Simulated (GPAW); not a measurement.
# B K-edge XANES of B on a N site in Ti3AlN, part 3 of 3

What would an atomic-resolution core-loss or X-ray measurement see at and around this defect? System: B on a N site in Ti3AlN.

GPAW 26.7.0; X-ray absorption from dipole matrix elements to empty bands, plane-wave PAW PBE.

So far. Step 5 (Spectrum with XCH, B atom 17): Main maxima below 24 eV (height): 0.7 eV (0.83), 3.2 eV (1.89), 6.2 eV (1.55), 8.7 eV (1.69), 14.7 eV (1.49) and 19.9 eV (0.92). A K edge sees empty p states on the absorber. Step 5 (Spectrum with XCH, B atom 17): The total-energy difference is 191.17 eV. One term is added: -5.59 eV, since the hole is spin-paired here and a spin-polarised one costs that much less in the free atom (computed apart). The photon energy is then 185.58 eV.

### Step 7. Spectrum with XCH, Ti atom 1

The holes are 7.1 Å apart. The excited electron is kept in the cell, where it fills the lowest empty states and screens the hole. After the field has converged, empty bands are computed with the density fixed and the dipole matrix elements are summed.

The absorber has 1 N at 2.02 Å and 1 B at 2.09 Å (linear; 2.1 Å from the defect atom).

File xas.py:

```python
import numpy as np
from ase import Atoms
from ase.parallel import parprint, paropen
from gpaw import GPAW, PW, FermiDirac, Mixer, MixerDif, setup_paths
from gpaw.test import gen
setup_paths.insert(0, '.')
gen('Ti', name='fch1s', xcname='PBE', corehole=(1, 0, 1), write_xml=True)
from gpaw.mpi import world
world.barrier()

atoms = Atoms('Ti12Al4BN3',
    cell=[[4.11700859, 4.11700859, 4.11700859],
     [-4.11700859, 4.11700859, -4.11700859],
     [-4.11700859, 4.11700859, 4.11700859]],
    scaled_positions=[[0.2457138, 0, 0.2542858],
     [0.75, 0.5000001, 0.25],
     [0.25, 0.4999999, 0.75],
     [0.7542862, 0, 0.7457142],
     [0.4999995, 0.2542858, 0.7457142],
     [0, 0.75, 0.75],
     [0.5000005, 0.7457142, 0.2542858],
     [0, 0.25, 0.25],
     [0.2457138, 0.7457142, 0],
     [0.7542862, 0.2542858, 0],
     [0.25, 0.25, 0.5000001],
     [0.75, 0.75, 0.4999999],
     [0, 0, 0],
     [0.5, 0.5, 0],
     [0, 0.5, 0.5],
     [0.5, 0, 0.5],
     [0.5, 0, 0],
     [0, 0.5, 0],
     [0.5, 0.5, 0.5],
     [0, 0, 0.5]],
    pbc=True)
atoms.calc = calc = GPAW(legacy_gpaw=True, mode=PW(450), xc='PBE', setups={0: 'fch1s'},
    kpts={'size': (4, 4, 4), 'gamma': True}, occupations=FermiDirac(0.1),
    charge=-1, mixer=Mixer(0.1, 5, 50), maxiter=150,
    convergence={'density': 0.0001}, txt='scf.txt')
energy = atoms.get_potential_energy() + calc.get_reference_energy()
ef = calc.get_fermi_level()
out = dict(energy=energy, fermi=ef, forces=atoms.get_forces().tolist())
parprint(f'all-electron energy {energy:.4f} eV, Fermi level {ef:.4f} eV')
ev = np.array([[calc.get_eigenvalues(k, s) for k in range(len(calc.get_ibz_k_points()))] for s in range(calc.get_number_of_spins())])
out['homo'], out['lumo'], out['counts'] = ev[ev < ef].max(), ev[ev > ef].min(), sorted(set((ev < ef).sum((0, 2)).tolist()))
out['filled'] = (ev[:, 0] < ef).sum(1).tolist()

from ase.units import Ha
from gpaw.xas import dipole_matrix_elements
nb = int(calc.get_number_of_electrons() / 2) + 192
top, nb = nb, nb + 8 + nb // 12
nscf = calc.fixed_density(kpts={'size': (5, 5, 5), 'gamma': True}, nbands=nb,
    convergence={'bands': top, 'eigenstates': 1e-5}, maxiter=60, txt='nscf.txt')
cell = atoms.cell.array
ops = [cell.T @ U.T @ np.linalg.inv(cell.T) for U in nscf.wfs.kd.symmetry.op_scc]
E = np.arange(-6, 28, 0.1)
fwhm = np.interp(E, [4, 25], [0.94, 3.5])
Y, X, zero, highest = 0, 0, 1e9, 1e9
for spin in range(nscf.get_number_of_spins()):
    wfs = nscf.wfs
    A = dipole_matrix_elements(wfs.setups[0])
    eps = np.zeros((wfs.kd.nibzkpts, nb))
    d = np.zeros((3, A.shape[1], wfs.kd.nibzkpts, nb), complex)
    for kpt in wfs.kpt_u:
        if kpt.s == spin and 0 in kpt.P_ani:
            eps[kpt.k] = kpt.eps_n * Ha
            d[:, :, kpt.k] = (kpt.weight * wfs.nspins / 2) ** 0.5 * np.inner(A, kpt.P_ani[0])
    world.sum(eps)
    world.sum(d)
    T = np.einsum('amkn,bmkn->abkn', d, d.conj()).real
    T = sum(np.einsum('ai,ijkn,bj->abkn', R, T, R) for R in ops) / len(ops)
    empty = eps > ef
    zero, highest = min(zero, eps[empty].min()), min(highest, eps[:, top - 1].min())
    lines = [(eps, T, empty)] if spin == 0 else lines + [(eps, T, empty)]
for eps, T, empty in lines:
    f = np.einsum('aakn->akn', T).reshape(3, -1)
    x = eps.ravel() - zero
    w = np.interp(x, E, fwhm) / 2.35482
    g = np.exp(-0.5 * ((E[:, None] - x) / w) ** 2) / (w * (2 * np.pi) ** 0.5)
    Y = Y + (f * empty.ravel()) @ g.T
    X = X + (f * ~empty.ravel()) @ g.T
out.update(E=E.round(2).tolist(), xas=Y.tolist(), xes=X.tolist(), zero=zero, valid=highest - zero, nk=len(eps), nb=nb)
for i in range(0, len(E), 10):
    parprint(f'{E[i]:7.2f}', *(f'{v:10.3e}' for v in Y[:, i]))
import json
with paropen('out.json', 'w') as f:
    json.dump(out, f)
```

Launch:

```
> OMP_NUM_THREADS=1 mpirun -n 4 gpaw python xas.py
```

Numbers of over 12 decimals in the logs are rounded to 6 here.

The program printed:

```text
Input parameters:
  charge: -1
  convergence: {density: 0.0001}
  kpts: {gamma: True,
         size: (4, 4, 4)}
  maxiter: 150
  mixer: {backend: pulay,
          beta: 0.1,
          method: separate,
          nmaxold: 5,
          weight: 50}
  mode: {ecut: 450.000000,
         name: pw}
  occupations: {fixmagmom: False,
                name: fermi-dirac,
                width: 0.1}
  setups: {0: fch1s}
  xc: PBE

[...]
*d    :     0.343888
--------------------------------

Diagonalizing with gridspacing h=0.050

state   all-electron     PAW
-------------------------------
3s:      -2.998602    -2.998884
3p:      -2.109826    -2.110472
3d:      -0.656112    -0.656704
*f:                   -0.028297
-------------------------------
all-electron energy -305372.7443 eV, Fermi level 9.1159 eV
[...]
26.00  5.597e-07  4.519e-07  4.519e-07
  27.00  5.645e-07  4.213e-07  4.213e-07
[key lines of the parts left out:]
Converged after 29 iterations.
Dipole moment: (0.001861, 0.204732, 0.204731) |e|*Ang
Free energy:   -152.104744
Fermi level: 9.11594
```

The job ended after 22 min (4 MPI ranks of Arm Neoverse V2, shared host; peak memory 1.3 GiB; 88 min of CPU time).

The Ti K spectrum, Ti atom 1, excited-electron core hole (neutral cell) (energy from the lowest empty level; intensity scaled to a mean of 1 over the first 20 eV):

```
E (eV)  isotropic  ε ∥ x  ε ∥ y
  -2.0       0.00   0.00   0.00
  -1.5       0.00   0.00   0.00
  -1.0       0.01   0.00   0.01
  -0.5       0.09   0.02   0.13
   0.0       0.42   0.16   0.55
   0.5       0.57   0.35   0.67
   1.0       0.39   0.31   0.43
   1.5       0.38   0.20   0.48
   2.0       0.34   0.14   0.44
   2.5       0.26   0.16   0.31
   3.0       0.30   0.31   0.29
   3.5       0.43   0.48   0.41
   4.0       0.51   0.46   0.53
   4.5       0.55   0.37   0.64
   5.0       0.68   0.46   0.79
   5.5       0.74   0.50   0.86
   6.0       0.71   0.49   0.82
   6.5       0.82   0.56   0.95
   7.0       1.00   0.52   1.24
   7.5       1.11   0.35   1.48
   8.0       1.11   0.27   1.53
   8.5       1.01   0.28   1.37
   9.0       0.88   0.33   1.16
   9.5       0.80   0.38   1.01
  10.0       0.77   0.43   0.94
  10.5       0.83   0.51   0.98
  11.0       0.96   0.62   1.13
  11.5       1.14   0.73   1.35
  12.0       1.32   0.80   1.58
  12.5       1.46   0.85   1.76
  13.0       1.53   0.89   1.85
  13.5       1.53   0.97   1.81
  14.0       1.47   1.07   1.67
  14.5       1.39   1.19   1.49
  15.0       1.32   1.31   1.33
  15.5       1.31   1.46   1.23
  16.0       1.34   1.64   1.19
  16.5       1.41   1.82   1.20
  17.0       1.47   1.97   1.22
  17.5       1.50   2.03   1.24
  18.0       1.50   2.03   1.24
  18.5       1.47   1.97   1.22
  19.0       1.42   1.87   1.19
  19.5       1.35   1.75   1.15
  20.0       1.29   1.60   1.14
  20.5       1.25   1.45   1.15
  21.0       1.23   1.32   1.19
  21.5       1.23   1.21   1.23
  22.0       1.23   1.15   1.27
  22.5       1.23   1.12   1.28
  23.0       1.22   1.12   1.27
  23.5       1.22   1.15   1.25
  24.0       1.22   1.19   1.23
  24.5       1.22   1.24   1.20
  25.0       1.22   1.30   1.17
  25.5       1.21   1.34   1.14
  26.0       1.20   1.37   1.11
  26.5       1.18   1.39   1.07
  27.0       1.15   1.39   1.03
  27.5       1.12   1.37   1.00
```

Main maxima below 27 eV (height): 0.4 eV (0.58), 7.8 eV (1.12), 13.3 eV (1.54) and 17.8 eV (1.51). A K edge sees empty p states, which here mix into the lowest empty bands, so that weight starts at the zero.

The total-energy difference is 4983.12 eV. One term is added: -22.82 eV, since the hole is spin-paired here and a spin-polarised one costs that much less in the free atom (computed apart). The photon energy is then 4960.30 eV. The tabulated edge of the element is 4966 eV. The functional leaves an error of a few eV in such absolute values.

### Step 8. Spectrum with XCH, Ti atom 12

The holes are 7.1 Å apart. The excited electron is kept in the cell, where it fills the lowest empty states and screens the hole. After the field has converged, empty bands are computed with the density fixed and the dipole matrix elements are summed.

The absorber has 2 N at 2.06 Å (linear; 4.6 Å from the defect atom).

Changes to xas.py since step 7:

```diff
@@ -35,3 +35,3 @@
     pbc=True)
-atoms.calc = calc = GPAW(legacy_gpaw=True, mode=PW(450), xc='PBE', setups={0: 'fch1s'},
+atoms.calc = calc = GPAW(legacy_gpaw=True, mode=PW(450), xc='PBE', setups={11: 'fch1s'},
     kpts={'size': (4, 4, 4), 'gamma': True}, occupations=FermiDirac(0.1),
@@ -60,3 +60,3 @@
     wfs = nscf.wfs
-    A = dipole_matrix_elements(wfs.setups[0])
+    A = dipole_matrix_elements(wfs.setups[11])
     eps = np.zeros((wfs.kd.nibzkpts, nb))
@@ -64,5 +64,5 @@
     for kpt in wfs.kpt_u:
-        if kpt.s == spin and 0 in kpt.P_ani:
+        if kpt.s == spin and 11 in kpt.P_ani:
             eps[kpt.k] = kpt.eps_n * Ha
-            d[:, :, kpt.k] = (kpt.weight * wfs.nspins / 2) ** 0.5 * np.inner(A, kpt.P_ani[0])
+            d[:, :, kpt.k] = (kpt.weight * wfs.nspins / 2) ** 0.5 * np.inner(A, kpt.P_ani[11])
     world.sum(eps)
```

The program printed:

```text
Input parameters:
  charge: -1
  convergence: {density: 0.0001}
  kpts: {gamma: True,
         size: (4, 4, 4)}
  maxiter: 150
  mixer: {backend: pulay,
          beta: 0.1,
          method: separate,
          nmaxold: 5,
          weight: 50}
  mode: {ecut: 450.000000,
         name: pw}
  occupations: {fixmagmom: False,
                name: fermi-dirac,
                width: 0.1}
  setups: {11: fch1s}
  xc: PBE

[...]
*d    :     0.343888
--------------------------------

Diagonalizing with gridspacing h=0.050

state   all-electron     PAW
-------------------------------
3s:      -2.998602    -2.998884
3p:      -2.109826    -2.110472
3d:      -0.656112    -0.656704
*f:                   -0.028297
-------------------------------
all-electron energy -305372.6036 eV, Fermi level 9.1077 eV
[...]
26.00  4.521e-07  5.976e-07  4.521e-07
  27.00  4.209e-07  5.916e-07  4.209e-07
[key lines of the parts left out:]
Converged after 31 iterations.
Dipole moment: (-0.000998, -0.204204, -0.000998) |e|*Ang
Free energy:   -151.959585
Fermi level: 9.10770
```

Elapsed: 23 min, on 4 MPI ranks; peak memory 1.3 GiB; 1.5 h of CPU time.

The Ti K spectrum, Ti atom 12, excited-electron core hole (neutral cell) (energy from the lowest empty level; intensity scaled to a mean of 1 over the first 20 eV):

```
E (eV)  isotropic  ε ∥ x  ε ∥ y
  -2.0       0.00   0.00   0.00
  -1.4       0.00   0.00   0.00
  -0.8       0.02   0.02   0.00
  -0.2       0.21   0.30   0.05
   0.4       0.50   0.59   0.31
   1.0       0.41   0.43   0.39
   1.6       0.43   0.53   0.22
   2.2       0.31   0.39   0.14
   2.8       0.23   0.28   0.14
   3.4       0.29   0.35   0.18
   4.0       0.43   0.54   0.21
   4.6       0.57   0.71   0.31
   5.2       0.61   0.66   0.49
   5.8       0.53   0.60   0.40
   6.4       0.66   0.88   0.22
   7.0       1.10   1.54   0.22
   7.6       1.29   1.82   0.22
   8.2       1.11   1.57   0.18
   8.8       0.83   1.16   0.17
   9.4       0.67   0.90   0.20
  10.0       0.66   0.84   0.31
  10.6       0.78   0.89   0.56
  11.2       1.01   1.06   0.92
  11.8       1.30   1.35   1.21
  12.4       1.55   1.68   1.30
  13.0       1.70   1.91   1.27
  13.6       1.68   1.87   1.28
  14.2       1.52   1.58   1.38
  14.8       1.35   1.26   1.52
  15.4       1.27   1.06   1.67
  16.0       1.30   1.02   1.86
  16.6       1.40   1.04   2.12
  17.2       1.52   1.09   2.38
  17.8       1.61   1.14   2.54
  18.4       1.60   1.16   2.50
  19.0       1.50   1.13   2.22
  19.6       1.34   1.10   1.81
  20.2       1.20   1.10   1.39
  20.8       1.13   1.14   1.10
  21.4       1.11   1.19   0.95
  22.0       1.11   1.22   0.91
  22.6       1.12   1.22   0.93
  23.2       1.14   1.20   1.00
  23.8       1.15   1.17   1.10
  24.4       1.17   1.15   1.21
  25.0       1.18   1.12   1.31
  25.6       1.18   1.08   1.37
  26.2       1.16   1.04   1.40
  26.8       1.13   1.00   1.39
  27.4       1.09   0.96   1.35
```

Main maxima below 27 eV (height): 0.5 eV (0.50), 5.1 eV (0.61), 7.6 eV (1.29), 13.2 eV (1.71), 18.1 eV (1.62) and 25.3 eV (1.18). 

The total-energy difference is 4983.26 eV. With the free-atom term of -22.82 eV for this edge, the photon energy is 4960.44 eV.

### Step 9. Site by site

```
atom                                                          surroundings  onset shift (eV)  energy of the highest intensity below 16 eV
   1  1 N at 2.02 Å and 1 B at 2.09 Å (linear; 2.1 Å from the defect atom)             +0.00                                         13.3
  12                    2 N at 2.06 Å (linear; 4.6 Å from the defect atom)             +0.14                                         13.2
```

On one energy scale, from the first site's zero:

```
E (eV)  atom 1  atom 12
  -2.0    0.00     0.00
  -1.0    0.01     0.00
   0.0    0.42     0.25
   1.0    0.39     0.44
   2.0    0.34     0.40
   3.0    0.30     0.23
   4.0    0.51     0.40
   5.0    0.68     0.60
   6.0    0.71     0.53
   7.0    1.00     1.00
   8.0    1.11     1.24
   9.0    0.88     0.80
  10.0    0.77     0.65
  11.0    0.96     0.87
  12.0    1.32     1.33
  13.0    1.53     1.68
  14.0    1.47     1.62
  15.0    1.32     1.33
  16.0    1.34     1.28
  17.0    1.47     1.45
  18.0    1.50     1.61
  19.0    1.42     1.53
  20.0    1.29     1.27
  21.0    1.23     1.12
  22.0    1.23     1.11
  23.0    1.22     1.13
  24.0    1.22     1.15
  25.0    1.22     1.18
  26.0    1.20     1.17
  27.0    1.15     1.13
```

### Step 10. Results

| Quantity | Value |
| --- | --- |
| absorber and edge | B K, atom 17 of the ground-state input (counted from 1) |
| surroundings | 6 Ti at 2.09 Å (octahedral; the defect atom itself) |
| highest intensity below 16 eV | 3.2 eV above the zero, height 1.89 |
| photon energy of the zero, with the added terms | 185.6 eV (raw 191.2 eV; uncertain by a few eV) |

In words: The B K edge of atom 17, with 6 Ti at 2.09 Å (octahedral; the defect atom itself), has its highest intensity of the first 16 eV at 3.2 eV above the zero, near 189 eV in photon energy (uncertain by a few eV), 1.9 times the mean level of the first 20 eV (Gaussian full width 0.9 eV up to 4 eV, rising linearly to 3.5 eV at 25 eV). The Ti K spectra of the 2 sites differ in shape by up to 8 % r.m.s. after the best shift, and their zeros spread over 0.14 eV. In so small a cell the defects form an ordered array, and no site is far from one.

[Banner, clock and machine lines of the logs are left out without a mark of their own.]

[Logs are printed without paths, hosts, clocks, repeated set-up lines and the standing remarks that a program may print on its own settings, such as how far it seeks lower states.]

[Hosts, paths, dates, database ids (printed as entryN), source tags and the programs' standing remarks are cut or masked in the printed files.]

[Lists of maxima count a maximum above −3 eV only where it reaches 4 % of the highest in the window and stands out from its surroundings by 2 % of it (1.5 % where it reaches 55 %); shoulders and weaker maxima are passed over, and of the rest the first, up to two pre-edge ones and the few strongest are named.]
